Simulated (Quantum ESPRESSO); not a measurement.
# Bilayer T-TiS2: surface electronic structure, part 2 of 2

Aim: the bands that angle-resolved photoemission would see on bilayer T-TiS2, and the vacuum level.

Quantum ESPRESSO 7.5; DFT, PBE, plane waves, ultrasoft GBRV pseudopotentials, scalar-relativistic.

So far, work function, upper face (eV): step 7 (planar potential and vacuum level) 5.86. Also gap on the k-mesh (eV): step 9 (before relaxation: self-consistent run) 0.0786.

## 10. Before relaxation: planar potential

pp.in reads:

```
&inputpp
  prefix = 'pes'
  outdir = './tmp'
  filplot = 'v.dat'
  plot_num = 11
/
```

average.in reads:

```
1
v.dat
1.0
400
3
3.779
```

On the command line:

```console
$ OMP_NUM_THREADS=1 pp.x -in pp.in > pp.out
$ OMP_NUM_THREADS=1 average.x < average.in > average.out
```

Run time: 1.9 s. Hardware: 1 MPI rank of Arm Neoverse V2, shared host.

Numbers from this step:

| Property | Result |
| --- | --- |
| ionisation potential, upper face | 5.829 eV |
| upper vacuum level less the lowest empty level (Kohn–Sham affinity) | 5.750 eV |
| ionisation potential, lower face | 5.829 eV |

From the valence-band maximum. The planar mean, electrostatic potential by z:

| z (Å) | planar mean, electrostatic potential (eV) |
| --- | --- |
| 0.0 | 5.83 |
| 0.5 | 5.83 |
| 1.0 | 5.83 |
| 1.5 | 5.83 |
| 2.0 | 5.83 |
| 2.5 | 5.83 |
| 3.0 | 5.83 |
| 3.5 | 5.83 |
| 4.0 | 5.83 |
| 4.5 | 5.82 |
| 5.0 | 5.81 |
| 5.5 | 5.75 |
| 6.0 | 5.44 |
| 6.5 | 3.94 |
| 7.0 | -2.88 |
| 7.5 | -11.1 |
| 8.0 | -6.85 |
| 8.5 | -9.71 |
| 9.0 | -13.9 |
| 9.5 | -6.74 |
| 10.0 | -9.35 |
| 10.5 | -9.21 |
| 11.0 | 0.939 |
| 11.5 | 4.76 |
| 12.0 | 5.33 |
| 12.5 | 4.29 |
| 13.0 | -1.27 |
| 13.5 | -10.7 |
| 14.0 | -7.78 |
| 14.5 | -8.42 |
| 15.0 | -14.2 |
| 15.5 | -7.72 |
| 16.0 | -8.38 |
| 16.5 | -10.2 |
| 17.0 | -0.316 |
| 17.5 | 4.55 |
| 18.0 | 5.57 |
| 18.5 | 5.78 |
| 19.0 | 5.82 |
| 19.5 | 5.83 |
| 20.0 | 5.83 |
| 20.5 | 5.83 |
| 21.0 | 5.83 |
| 21.5 | 5.83 |
| 22.0 | 5.83 |
| 22.5 | 5.83 |
| 23.0 | 5.83 |
| 23.5 | 5.83 |

## 11. Projected DOS and spectra

projwfc.in reads:

```
&projwfc
  prefix = 'pes'
  outdir = './tmp'
  filpdos = 'pes'
  ngauss = 0
  degauss = 0.01102
  DeltaE = 0.05
  Emin = -29.37
  Emax = 12.63
/
```

On the command line:

```console
$ OMP_NUM_THREADS=1 mpirun -n 8 projwfc.x -in projwfc.in > projwfc.out
```

Run time: 1.1 s. Hardware: 8 MPI ranks.

Numbers from this step:

| Item | Value |
| --- | --- |
| zero of energy | valence-band maximum |
| gap from the DOS mesh | 0.079 eV |
| share of occupied states in no projected shell | 0.0114 of the occupied states in the window |

This run's widths, added to any smearing of the DOS itself: Gaussian 0.45 eV, Lorentzian 0.1 eV plus 0.03 an eV of depth. The intensity by binding energy, zero at the valence-band maximum; values in % of the maximum within 13 eV:

| binding energy (eV) | 21.2 eV | 60 eV | 1486.7 eV | 5950 eV | 9251.7 eV |
| --- | --- | --- | --- | --- | --- |
| -1 | 0.672 | 0.573 | 0.261 | 0.117 | 0.103 |
| 0 | 4.18 | 4.08 | 1.20 | 0.347 | 0.265 |
| 1 | 37.2 | 25.5 | 11.1 | 2.72 | 1.87 |
| 2 | 54.2 | 41.4 | 16.8 | 4.91 | 3.73 |
| 3 | 81.0 | 79.3 | 22.5 | 6.17 | 4.60 |
| 4 | 66.1 | 51.0 | 22.5 | 8.31 | 6.94 |
| 5 | 18.7 | 14.5 | 6.96 | 3.10 | 2.78 |
| 6 | 1.61 | 1.42 | 0.819 | 0.483 | 0.453 |
| 7 | 0.641 | 0.714 | 0.600 | 0.466 | 0.454 |
| 8 | 0.366 | 0.598 | 0.720 | 0.645 | 0.638 |
| 9 | 0.240 | 0.722 | 1.13 | 1.08 | 1.08 |
| 10 | 0.171 | 1.31 | 2.40 | 2.36 | 2.36 |
| 11 | - | 5.05 | 9.85 | 9.82 | 9.82 |
| 12 | - | 49.8 | 99.1 | 99.1 | 99.1 |
| 13 | - | 12.7 | 27.5 | 27.8 | 27.9 |
| 14 | - | 2.39 | 5.06 | 5.12 | 5.14 |
| 15 | - | 0.759 | 1.51 | 1.51 | 1.51 |

Spectra as before, but with a recipe of its own (widths, and in some runs the light), which changes peak heights and what is resolved: Gaussian 0.45 eV, Lorentzian 0.1 eV plus 0.03 times the binding energy, linear light, analyser at 0°, emission 60° from the normal, Fermi edge at 77 K; some photon energies differ too.

## 12. Before relaxation: bands

bands.in reads:

```
&control
  calculation = 'bands'
  prefix = 'pes'
  outdir = './tmp'
  pseudo_dir = './pp'
  verbosity = 'high'
/
&system
  ibrav = 0
  nat = 6
  ntyp = 2
  ecutwfc = 40.0
  ecutrho = 200.0
  occupations = 'smearing'
  nbnd = 32
  smearing = 'fd'
  degauss = 0.00367
/
&electrons
  conv_thr = 6e-09
  mixing_beta = 0.3
  electron_maxstep = 120
  mixing_mode = 'local-TF'
  diago_full_acc = .true.
/
ATOMIC_SPECIES
S 32.0600 s_pbe_v1.4.uspp.F.UPF
Ti 47.8670 ti_pbe_v1.4.uspp.F.UPF
CELL_PARAMETERS angstrom
 3.425741693 0.000000000 0.000000000
 -1.712870846 2.966779333 0.000000000
 0.000000000 0.000000000 23.878947381
ATOMIC_POSITIONS crystal
S 0.666666667 0.333333333 0.685915804
Ti 0.333333333 0.666666667 0.627201567
S 0.000000000 0.000000000 0.568467835
S 0.666666667 0.333333333 0.431474810
Ti 0.333333333 0.666666667 0.372706794
S 0.000000000 0.000000000 0.314084196
K_POINTS crystal
48
 0.33333333 0.33333333 0.00000000 1
 0.31666667 0.31666667 0.00000000 1
 0.30000000 0.30000000 0.00000000 1
 0.28333333 0.28333333 0.00000000 1
 0.26666667 0.26666667 0.00000000 1
 0.25000000 0.25000000 0.00000000 1
 ! [... 40 more points ...]
 0.36666667 0.26666667 0.00000000 1
 0.35000000 0.30000000 0.00000000 1
```

On the command line:

```console
$ OMP_NUM_THREADS=1 mpirun -n 8 pw.x -nk 8 -in bands.in > bands.out
```

Elapsed: 30 s, on 8 MPI ranks; 4 min of CPU time.

A(k,E), total over k along the path and E. Zero: valence-band maximum.

Ten even steps from '_' (0.0 eV⁻¹) to '@' (8.9 eV⁻¹), each cell a mean:
```
..::----------::....__________..--::::________________....__
____________________________________________________________
++++++========----::..________..::--================++++++++
++++++==============----------==++==--------------------==++
::::::------======**##++::==**==::..______________..----::::
____________________..==##++::..::----------::::--::..______
____________________..**##**::____________......____________
____________..::::==##--..::**++--::..______________________
________..----::==++--......::====++**==::......____________
______----__..----::..::::::..::::__..--++++++++++--..______
==++==....------::______________::..______..::::::++++++++==
##**##****++==----------==--------**======++++******++****##
__..::++==------..::====--====--....--------::::::::==--..__
..--::____--======::__________::------==....__________::--..
@@**==++**++====::::..........::::====----------------==++@@
..------..______..::::::::::::::..____::--..________..----..
__________________________________________::----------..____
____________________________________________________________
____________________________________________________________
____________________________________________________________
____________________________________________________________
____________________________________________________________
```
Columns: k along the path (Å⁻¹) from 0 to 2.89; rows upwards: E (eV) from -7.69 to 2.98.

Peaks of A(k,E) at the labelled points: for each region the eleven nearest the zero at most, each over 6 % of that point's highest, and the highest may be left out; weight and spread sum the levels within three half widths or 0.3 eV, so near peaks share levels. Peaks of the spectral function, the first 40 of 68 rows:

| point | weight on | E (eV) | A (1/eV) | weight near the peak | rms spread of levels (eV) |
| --- | --- | --- | --- | --- | --- |
| K | total | -4.11 | 15.57 | 6 | 0.081 |
| K | total | -2.67 | 5.976 | 4 | 0.102 |
| K | total | -2.43 | 12.65 | 6 | 0.128 |
| K | total | -2.33 | 11.27 | 5 | 0.08 |
| K | total | 1.09 | 8.269 | 2 | 0.003 |
| K | total | 1.59 | 11.91 | 4 | 0.048 |
| K | top | -4.11 | 4.969 | 1.792 | 0.077 |
| K | top | -2.67 | 1.725 | 1.156 | 0.102 |
| K | top | -2.43 | 3.893 | 1.865 | 0.128 |
| K | top | -2.31 | 3.792 | 1.58 | 0.079 |
| K | top | 1.09 | 3.513 | 0.848 | 0.003 |
| K | top | 1.63 | 5.025 | 1.684 | 0.048 |
| K | middle | -4.19 | 0.84 | 0.324 | 0.082 |
| K | middle | -2.43 | 2.048 | 0.806 | 0.109 |
| K | middle | 1.57 | 0.614 | 0.195 | 0.046 |
| Γ | total | -4.79 | 4.13 | 1 | 0 |
| Γ | total | -4.33 | 4.159 | 1 | 0 |
| Γ | total | -2.83 | 15.93 | 4 | 0.005 |
| Γ | total | -1.69 | 4.162 | 1 | 0 |
| Γ | total | -0.89 | 4.193 | 1 | 0 |
| Γ | total | -0.01 | 15.69 | 4 | 0.017 |
| Γ | total | 0.45 | 16.39 | 4 | 0.002 |
| Γ | total | 1.07 | 4.72 | 2 | 0.124 |
| Γ | total | 1.31 | 4.552 | 2 | 0.124 |
| Γ | top | -4.79 | 1.312 | 0.316 | 0 |
| Γ | top | -4.33 | 1.567 | 0.379 | 0 |
| Γ | top | -2.83 | 5.629 | 1.415 | 0.004 |
| Γ | top | -1.69 | 1.303 | 0.312 | 0 |
| Γ | top | -0.89 | 1.305 | 0.311 | 0 |
| Γ | top | -0.01 | 4.293 | 1.072 | 0.017 |
| Γ | top | 0.45 | 6.946 | 1.713 | 0.002 |
| Γ | top | 1.07 | 1.683 | 0.671 | 0.124 |
| Γ | top | 1.31 | 1.455 | 0.671 | 0.124 |
| Γ | middle | -4.79 | 0.865 | 0.214 | 0 |
| Γ | middle | -4.33 | 0.473 | 0.112 | 0 |
| Γ | middle | -2.83 | 0.324 | 0.079 | 0.005 |
| Γ | middle | -1.69 | 0.853 | 0.212 | 0 |
| Γ | middle | -0.89 | 0.683 | 0.17 | 0 |
| Γ | middle | -0.01 | 0.858 | 0.224 | 0.017 |
| Γ | middle | 0.43 | 0.103 | 0.016 | 0.002 |

Levels are drawn here with a half width of 0.08 eV, so heights of A(k,E) don't compare between steps with other widths.

## 13. Results

```
work function : 5.86 eV
```

**Reading.** The Fermi level of bilayer T-TiS2 lies 5.86 eV below the vacuum. At 21.2 eV the valence spectrum has its highest listed peaks within 10.5 eV at 1.6 eV (S 3p), 2.7 eV (S 3p) and 4.0 eV (S 3p). At 1486.7 eV the valence spectrum has its highest listed peaks within 13 eV at 2.7 eV (S 3p) and 12.0 eV (S 3s). The shell named is the one with most of the intensity, cross sections included, not always the one with most states there. In the main run, from 1486.7 eV towards hard X-rays the S 3s share grows by 25 points, as its cross section falls more slowly with photon energy than those of the shells it gains on. The run has no spin polarisation and ends without a clear gap; magnetic or distorted states weren't searched for. The structure comes from a computed Materials Project entry, not from a measurement. The in-plane lattice is the parent's, not this functional's own. Small or evenly spaced maxima in the DOS and spectra can be ripples of the k-mesh.

[Logs are printed without paths, hosts, clocks, repeated set-up lines and the standing remarks that a program may print on its own settings, such as how far it seeks lower states.]

[Hosts, paths, dates, database ids (printed as entryN), source tags and the programs' standing remarks are cut or masked in the printed files.]

[Maps of the electrostatic potential energy from the unnamed code leave out the sawtooth potential of an applied field or a dipole correction, so their vacuum need not be flat; work functions include it.]
